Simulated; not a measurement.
## Charge state +1 of V_Mg-V_H in MgH2 (P4_2/mnm)

Aim: the structure, spin and electronic states of V_Mg-V_H in MgH2 (P4_2/mnm) with charge +1. The model is a cell of 72 host atoms with 1 Mg and 1 H taken out.

Method: plane-wave PAW DFT, PBEsol; relaxation and single points of a defect supercell at fixed charge in a uniform background.

This is a report of a sequence of runs, with most program output left out.

**1. The starting structure**

The cell holds 70 atoms: 23 Mg and 47 H. Cell: a = 8.954 Å, b = 8.954 Å, c = 9.023 Å, α = 90.0°, β = 90.0°, γ = 90.0°. It derives from MgH2 (space group P4_2/mnm). Nearest the centre at fractional (0.576, 0.576, 0.667): H28 at 2.17 Å, H48 at 2.17 Å, H54 at 2.17 Å, H34 at 2.17 Å, Mg61 at 2.67 Å, Mg67 at 2.67 Å, H15 at 2.89 Å, H65 at 3.16 Å. The cell carries charge +1.

Structure file:

```xyz
70
Lattice="8.9544 0.0000 0.0000 0.0000 8.9544 0.0000 0.0000 0.0000 9.0232" Properties=species:S:1:pos:R:3 pbc="T T T"
Mg    2.2386    2.2386    1.5039
Mg    0.0000    0.0000    0.0000
H     3.1141    3.1141    0.0000
H     3.6017    0.8755    1.5039
H     1.3631    1.3631    0.0000
H     0.8755    3.6017    1.5039
Mg    2.2386    2.2386    4.5116
Mg    0.0000    0.0000    3.0077
H     3.1141    3.1141    3.0077
H     3.6017    0.8755    4.5116
H     1.3631    1.3631    3.0077
H     0.8755    3.6017    4.5116
Mg    2.2386    2.2386    7.5194
Mg    0.0000    0.0000    6.0155
H     3.1141    3.1141    6.0155
H     3.6017    0.8755    7.5194
H     1.3631    1.3631    6.0155
H     0.8755    3.6017    7.5194
Mg    2.2386    6.7158    1.5039
Mg    0.0000    4.4772    0.0000
H     3.1141    7.5913    0.0000
H     3.6017    5.3527    1.5039
H     1.3631    5.8403    0.0000
H     0.8755    8.0789    1.5039
Mg    2.2386    6.7158    4.5116
Mg    0.0000    4.4772    3.0077
H     3.1141    7.5913    3.0077
H     3.6017    5.3527    4.5116
H     1.3631    5.8403    3.0077
H     0.8755    8.0789    4.5116
Mg    2.2386    6.7158    7.5194
Mg    0.0000    4.4772    6.0155
H     3.1141    7.5913    6.0155
H     3.6017    5.3527    7.5194
H     1.3631    5.8403    6.0155
H     0.8755    8.0789    7.5194
Mg    6.7158    2.2386    1.5039
Mg    4.4772    0.0000    0.0000
H     7.5913    3.1141    0.0000
H     8.0789    0.8755    1.5039
H     5.8403    1.3631    0.0000
H     5.3527    3.6017    1.5039
Mg    6.7158    2.2386    4.5116
Mg    4.4772    0.0000    3.0077
H     7.5913    3.1141    3.0077
H     8.0789    0.8755    4.5116
H     5.8403    1.3631    3.0077
H     5.3527    3.6017    4.5116
Mg    6.7158    2.2386    7.5194
Mg    4.4772    0.0000    6.0155
H     7.5913    3.1141    6.0155
H     8.0789    0.8755    7.5194
H     5.8403    1.3631    6.0155
H     5.3527    3.6017    7.5194
Mg    6.7158    6.7158    1.5039
Mg    4.4772    4.4772    0.0000
H     7.5913    7.5913    0.0000
H     8.0789    5.3527    1.5039
H     5.8403    5.8403    0.0000
H     5.3527    8.0789    1.5039
Mg    6.7158    6.7158    4.5116
Mg    4.4772    4.4772    3.0077
H     7.5913    7.5913    3.0077
H     8.0789    5.3527    4.5116
H     5.8403    5.8403    3.0077
H     5.3527    8.0789    4.5116
Mg    6.7158    6.7158    7.5194
H     7.5913    7.5913    6.0155
H     8.0789    5.3527    7.5194
H     5.3527    8.0789    7.5194
```

The host's dielectric constants go in as inputs: (4.16, 4.16, 4.21) for the electrons alone, (11.89, 11.89, 8.50) with the ions, from a response run on this crystal (DFPT, PBEsol) at that run's own cell.

The cell's shortest repeat is 9.0 Å.

**2. Relaxation, PBEsol**

Each atom starts 0.05 Å or so off its site in a random direction: a symmetric start keeps its symmetry, and would miss off-centre moves and Jahn–Teller distortions. Forces are taken at one point at (¼, ¼, ¼). The cell holds 1 electron fewer than the neutral one, with a uniform background that keeps it neutral on the whole.

qp1.relax/input.yaml reads:

```yaml
crystal:
  lattice:
    - [4.47718515, 0.0, 0.0]
    - [0.0, 4.47718515, 0.0]
    - [0.0, 0.0, 3.0077407]
  atoms:
    - { symbol: Mg, position: [0.5, 0.5, 0.5] }
    - { symbol: Mg, position: [0.0, 0.0, 0.0] }
    - { symbol: H, position: [0.69554375, 0.69554375, 0.0] }
    - { symbol: H, position: [0.80445625, 0.19554375, 0.5] }
    - { symbol: H, position: [0.30445625, 0.30445625, 0.0] }
    - { symbol: H, position: [0.19554375, 0.80445625, 0.5] }
  supercell: [2, 2, 3]
  defects: [{ vacancy: 67 }, { vacancy: 70 }]
total_charge: 1
basis:
  ecutwfc: 420
  xc_grid: 2
hamiltonian:
  xc: pbesol
kpoints:
  mp_grid: { grid: [1, 1, 1], shift: [0.25, 0.25, 0.25] }
scf:
  occupations: { method: fixed }
  max_iter: 60
output:
  forces: true
  charged_corrections:
    epsilon: [4.16, 4.16, 4.21]
    static_epsilon: [11.89, 11.89, 8.5]
    defect_position: [0.576114, 0.576114, 0.666667]
relax:
  f_tol: 0.02
  max_steps: 80
  random_displacement: { amplitude: 0.05, seed: 6939 }
checkpoint:
  write: "../qp1.relax.run"
  compress: false
  write_wavefunctions: true
  write_every: 100000
```

Started as:

```sh
> dft run input.yaml --threads 4 --pin off --max-ram 7536MiB --backend cpu --events-out ev --progress --plain --runs-dir out
```

Wall time 19 s (4 threads of Arm Neoverse V1, shared host); peak memory 0.93 GiB.

Residual by cycle:

cycle, log10 residual and a bar from the least value:
```
        1        0.9 ##############################
        6        0.7 ###########################
       12        0.1 #############
       17        0.2 ###############
       22        0.4 #####################
       28       -0.3 ###
       33        0.5 #######################
       39       -0.5 
       44       -0.3 #####
       49       -0.3 ####
       55        0.2 ################
       60        0.2 ################
```

The run stopped without converging, so none of its numbers is a property of the system.

After 60 cycles the residual stands at 1.6, against 1.2 at cycle 31 and a least value of 0.17. The cap of 60 cycles in the input ended the loop.

The program's message: “Error: did not converge after 60 iterations: dr2 = 1.61e0 (threshold 1.00e-5), under the density mixer `msr1`, which `scf.mixing.algorithm: auto` chose by the deck's other keys (type `scf.mixing.algor …”

**3. Geometry**

Run again with a Fermi–Dirac width of 0.01 eV in place of fixed occupations.

qp1.relax_smeared/input.yaml, as its differences from qp1.relax/input.yaml of step 2:

```diff
@@ -23,3 +23,3 @@
 scf:
-  occupations: { method: fixed }
+  occupations: { method: fermi_dirac, width: 0.01 }
   max_iter: 60
@@ -36,3 +36,3 @@
 checkpoint:
-  write: "../qp1.relax.run"
+  write: "../qp1.relax_smeared.run"
   compress: false
```

It took 4 min on 4 threads; peak memory 1.1 GiB.

Step by step (22 of 54):

```csv
step,energy less that of the first step (eV),largest force component (eV/Å)
1,0.0000,1.2995
4,-0.9008,0.2647
6,-1.2052,0.6048
9,-2.8107,1.6223
11,-4.0700,0.4898
14,-4.5708,0.3412
16,-4.6227,0.1303
19,-4.6292,0.0548
21,-4.6327,0.0184
24,-4.6337,0.0231
26,-4.6342,0.1262
29,-4.6352,0.0137
31,-4.6356,0.0533
34,-4.6366,0.0308
36,-4.6371,0.0538
39,-4.6375,0.0475
41,-4.6378,0.0472
44,-4.6386,0.0313
46,-4.6320,0.4188
49,-4.6398,0.1929
51,-4.6411,0.0841
54,-4.6418,0.0096
```

Relaxation steps 17, 19, 30, 46, 47, 49, 53 were tried and not accepted.

The atoms that moved most (Å, from the sites as typed, ahead of the random displacement, the mean shift of all atoms taken out):

```
atom      dx      dy      dz  length
 H15   0.632   2.243   0.879   2.490
 H34   0.411   0.521  -0.107   0.672
Mg56   0.165  -0.237   0.114   0.311
Mg31  -0.217   0.151  -0.044   0.269
 Mg7  -0.086  -0.115  -0.151   0.209
Mg62  -0.024  -0.036   0.202   0.206
Mg13  -0.090  -0.140   0.107   0.198
 H36  -0.177   0.056  -0.034   0.188
```

The largest force component ends at 0.0096 eV/Å, within the tolerance of 0.02 eV/Å. The energy fell by 4.64 eV, counted from the randomly displaced start.

Neighbours of the ideal centre at the end:

```
atom  distance (Å)
 H15         1.670
 H34         1.935
 H28         2.182
 H54         2.232
 H48         2.237
Mg61         2.816
Mg67         2.821
Mg62         2.987
```

Among the atoms that came to bonding distance: H34–H15 0.78 Å (from 2.74).

**4. Single point on the relaxed structure**

The relaxed structure is kept and the sampling changed to a 2×2×2 shifted mesh. This run also reports how far each state near the gap is spread.

The sampling is now a 2×2×2 shifted mesh.

qp1.point/input.yaml reads:

```yaml
crystal:
  checkpoint: "../qp1.relax_smeared.run"
  host: checkpoint
total_charge: 1
basis:
  ecutwfc: 420
  xc_grid: 2
hamiltonian:
  xc: pbesol
kpoints:
  mp_grid: { grid: [2, 2, 2], shift: [0.5, 0.5, 0.5] }
scf:
  occupations: { method: fermi_dirac, width: 0.01 }
  max_iter: 60
output:
  forces: true
  eigenvalues: true
  charged_corrections:
    epsilon: [4.16, 4.16, 4.21]
    static_epsilon: [11.89, 11.89, 8.5]
    defect_position: [0.576114, 0.576114, 0.666667]
  eigenstates: { localisation: true }
  populations: true
  band_densities: [{ bands: [v1, v1] }, { bands: [c1, c1] }]
  write_density: true
  write_potential: true
  volumetric_format: npy
  elf: true
checkpoint:
  read: "../qp1.relax_smeared.run"
  write: "../qp1.point.run"
  compress: false
  write_wavefunctions: false
  write_every: 100000
```

Elapsed: 38 s, on 4 threads; peak memory 2.7 GiB; 2.4 min of CPU time.

Under PBEsol at a 2×2×2 shifted mesh the largest force component on this structure is 0.02 eV/Å.

From eigenstates.tsv, first k-point; energies on the run's zero. The participation number counts the atoms that a state is spread over, of 70; bands count from 0.

```csv
spin,band,energy (eV),occupation,participation,largest share on,share
both,132,1.318,2.00,32.6,H68,0.07
both,133,1.373,2.00,23.9,H58,0.09
both,134,1.509,2.00,16.7,H22,0.16
both,135,1.613,2.00,17.2,H54,0.20
both,136,1.786,2.00,33.9,H54,0.08
both,137,1.952,2.00,6.8,H48,0.31
both,138,5.014,0.00,33.8,Mg13,0.07
both,139,5.496,0.00,63.2,H68,0.03
both,140,5.730,0.00,32.3,Mg67,0.06
both,141,6.171,0.00,52.4,H22,0.04
both,142,6.248,0.00,47.0,H4,0.04
```

Under PBEsol at the first k-point of a 2×2×2 shifted mesh, the highest filled state is spread over 7 of 70 atoms, and the lowest empty one, 3.06 eV above it, is spread over 34 of 70 atoms.

Valence electrons by atom (Löwdin), nearest atoms first, with the excess over far atoms of the same element, which can also hold differences between inequivalent host sites (the log counts sites from 0):

```
atom  distance from the centre (Å)  electrons  excess
 H15                          1.67      0.953  -0.716
 H34                          1.94      1.047  -0.622
 H28                          2.18      1.640  -0.029
 H54                          2.23      1.631  -0.038
 H48                          2.24      1.643  -0.026
Mg61                          2.82      8.568   0.006
Mg67                          2.82      8.574   0.013
Mg62                          2.99      8.575   0.014
```

Smooth density of the highest filled band in the ab plane at fractional z = 0.667, through the centre, with atoms of Mg and H within 0.45 Å of it.

Values in units of 1e-2 Å⁻³, 13 rows by 16 columns, each cell a mean:
```
0.0 0.1 0.0 0.0 0.1 0.3 0.2 0.1 0.0 0.0 0.0 0.0 0.0 0.1 0.1 0.0
0.1 0.1 0.0 0.1 0.5 1.6 0.6 0.1 0.1 0.1 0.0 0.0 0.2 0.7 0.3 0.1
0.0 0.1 0.1 0.2 0.4 0.6 0.2 0.0 0.0 0.0 0.0 0.0 0.3 0.7 0.3 0.1
0.1 0.4 0.8 0.5 0.1 0.1 0.1 0.1 0.0 0.0 0.0 0.0 0.0 0.1 0.0 0.0
0.1 0.9 2.3 0.7 0.1 0.2 0.3 0.2 0.1 0.0 0.0 0.0 0.0 0.0 0.0 0.0
0.1 0.3 0.4 0.1 0.0 0.2 0.3 0.2 0.0 0.0 0.0 0.0 0.0 0.0 0.0 0.0
0.1 0.1 0.1 0.0 0.0 0.1 0.1 0.0 0.1 0.2 0.2 0.1 0.0 0.1 0.1 0.0
0.0 0.0 0.0 0.0 0.0 0.0 0.0 0.1 0.2 0.4 0.3 0.1 0.1 0.7 0.8 0.3
0.0 0.0 0.0 0.0 0.0 0.0 0.0 0.1 0.2 0.3 0.2 0.1 0.5 3.1 2.4 0.4
0.0 0.0 0.1 0.1 0.0 0.0 0.0 0.0 0.0 0.1 0.1 0.3 0.6 1.0 0.7 0.2
0.0 0.2 0.8 0.5 0.1 0.0 0.0 0.0 0.0 0.4 1.7 1.4 0.5 0.2 0.0 0.0
0.0 0.1 0.4 0.3 0.1 0.0 0.0 0.0 0.1 0.7 2.8 1.6 0.3 0.0 0.1 0.1
0.1 0.0 0.1 0.0 0.0 0.0 0.0 0.0 0.1 0.2 0.4 0.3 0.1 0.0 0.1 0.1
```
Columns run along a (9.0 Å), rows up along b (9.0 Å). Atoms in or near the plane, at fractional coordinates: Mg at (0.99, 0.01), H at (0.16, 0.16), Mg at (0.00, 0.49), H at (0.33, 0.86), H at (0.15, 0.65), Mg at (0.50, 0.00), H at (0.86, 0.33), H at (0.66, 0.13), H at (0.83, 0.84).

Smooth density of the lowest empty band in the ab plane at fractional z = 0.667, through the centre, with atoms of Mg and H within 0.45 Å of it.

Ten steps, logarithmic in the rise over the least value, from '_' (0.000 Å⁻³) to '@' (0.056 Å⁻³), each cell a mean:
```
++==++++==--::......____....______..::--++****++==
==--------::........____....________..--++####**++
++==--::..____::----::..::::------::..::**######**
++==::..____..--++==------==++++++++==::++####****
==--::..____..--==------==++**########++--==++++==
----::::......::::----==++**####%%%%%%##++::..::--
::------::..........::==++**##%%%%@@@@%%##++::__::
::----====::::::......--==**##%%%%@@@@%%##**--__..
::----====--------::..::==++**##%%%%%%%%##**--____
::::::::--==========::..::==++**####%%####++--..__
......::--==++++++++==::..::==++****##****++--..__
::....::==++********++--....--==++++**++++==--....
....::==++**######**++==--....--====++++==--::____
..__::==**##%%%%%%##**++==::__..::--======--::....
..__::++##%%%%@@%%%%##**++--..__..::----====--::::
..__::++##%%@@@@@@%%##**++==::....::::--==++==::::
::__..==##%%@@@@@@@@%%##**==--::....::::--==--::::
--::..::**%%@@@@@@@@%%##**==----::::::::::....::--
======----**%%@@@@%%##**++====------::..____..::--
++****##++--**######****++==--======::______..--==
**##%%%%##----++++++++====--::--++==::____..::--++
**##%%%%##==....::------::....::--::......::::--==
==**####**==::__________..____........::--------==
++++****++==::..________..____......::--==++++==++
```
Columns run along a (9.0 Å), rows up along b (9.0 Å). Atoms in or near the plane, at fractional coordinates: Mg at (0.99, 0.01), H at (0.16, 0.16), Mg at (0.00, 0.49), H at (0.33, 0.86), H at (0.15, 0.65), Mg at (0.50, 0.00), H at (0.86, 0.33), H at (0.66, 0.13), H at (0.83, 0.84).

ELF in the ab plane at fractional z = 0.667, through the centre, with atoms of Mg and H within 0.45 Å of it. It is the smooth field of the valence electrons, not physical close to the nuclei.

Ten even steps from '_' (0.04 × 1e-1) to '@' (9.99 × 1e-1), each cell a mean:
```
--::________..++**--__------::__________::::__::--
..________..**@@@@@@--..::::________..++%%%%==__..
__________::%%@@@@@@%%::____________==@@@@@@@@==__
__________--%%@@@@@@@@++..________..**@@@@@@@@%%::
______....::**@@@@@@%%--__________::##@@@@@@@@##..
__..--++++----++##**--..__________::**@@@@@@%%==__
__++@@@@@@##--::....______________..==****++::____
::%%@@@@@@@@**..____________________........______
..##@@@@@@@@##..____....__________________________
__::##@@@@@@++..____....__________________________
--::..++##**::________________________________..--
::--....::..__________________________________::--
----__________________________________..::::__::--
--..________________________________..++%%%%++..::
____________________________________::%%@@@@@@**..
____________________________________--@@@@@@@@@@++
______..::::::..__________________..--##@@@@@@@@++
____--**##%%**--____________..::==--::==%%@@@@**::
__--%%@@@@@@%%==..________..++%%@@%%++::--==--..__
..++@@@@@@@@@@==..________::%%@@@@@@%%==..________
__==@@@@@@@@%%--__________::%%@@@@@@@@++..________
....++@@@@@@++..____________--@@@@@@@@==________..
--::..++**++..________::----..==@@@@**::______::--
::--____..__________..--::--::__----..________--::
```
Columns run along a (9.0 Å), rows up along b (9.0 Å). Atoms in or near the plane, at fractional coordinates: Mg at (0.99, 0.01), H at (0.16, 0.16), Mg at (0.00, 0.49), H at (0.33, 0.86), H at (0.15, 0.65), Mg at (0.50, 0.00), H at (0.86, 0.33), H at (0.66, 0.13), H at (0.83, 0.84).

From the caveats of place-levels on the PBEsol run of this state at a 2×2×2 shifted mesh, each cut to its opening words:

- charge +1: it parts from the run at its places by a charge that spreads by about 2.5 Å along one vector (1.6 Å or more is wide), by its potential at epsilon [4.16, 4.16, [...]
- charge +1: its alignment with the host at atomic sites is doubtful: a part of the defect, H at [0.3478, 0.3478, 0.6667], stands 2.89 Å off the defect's place or the [...]
- charge +1: its alignment with the host at atomic sites is doubtful: the mean over the far sites moves by +0.0538 eV from their farther parts to their nearer, more than [...]
- charge +1: its displacements don't fall off away from the defect: farther atoms stand 0.084 Å off the host's places

**5. Outcome**

```yaml
charge: +1
total_moment: none, the run has no spin polarisation
energy_gained_in_the_first_finished_relaxation_of_this_state_as_set_up: 4.64 eV, from the randomly displaced start
largest_displacement_from_the_ideal_sites: 2.49 Å
atoms_nearest_to_the_centre: H 1.67, H 1.94, H 2.18, H 2.23, H 2.24, Mg 2.82, Mg 2.82 Å
highest_filled_state_at_the_first_k_point: spread over 7 of 70 atoms
lowest_empty_state_at_the_first_k_point: 3.06 eV above it, spread over 34 of 70 atoms
```

At charge +1 the cell relaxes by 4.64 eV from its start (a figure that depends in part on that start) in its first finished relaxation; after the last one (PBEsol) atoms stand up to 2.49 Å from the ideal sites; at the first k-point the highest filled state is spread over 7 of 70 atoms and the lowest empty one lies 3.06 eV above it. place-levels (PBEsol) holds charge +1 at 0 μB (lowest) and 2 μB (1.97 eV over the lowest), and puts (+1/0) at 2.85 eV (no change of the lowest state) above the valence top, with a gap of 3.47 eV. The energy fell by 4.642 eV from the randomly displaced start; against the sites as typed, H15 ends farthest off, by 2.49 Å, once the mean shift is taken out. Against a neutral run at the same places, place-levels reads the difference in charge as wide (2.50 Å where it is widest against the cell, wide from 1.55 Å); the carrier so read can be that of either run. Fixed occupations did not converge here, and a width of 0.01 eV did. Limits: the images are only 9.0 Å apart; PBEsol makes the gap too small and tends to spread out bound carriers.

[Logs are printed without paths, hosts, clocks, repeated set-up lines and the standing remarks that a program may print on its own settings, such as how far it seeks lower states.]

[Hosts, paths, dates, database ids (printed as entryN), source tags and the programs' standing remarks are cut or masked in the printed files.]

[A defect's name tells the site on which it was built; relaxed atoms can leave that site.]

[For some hosts the program warned that the k-mesh of the response run may be too coarse for force constants and the static dielectric constant; such warnings are not shown here.]
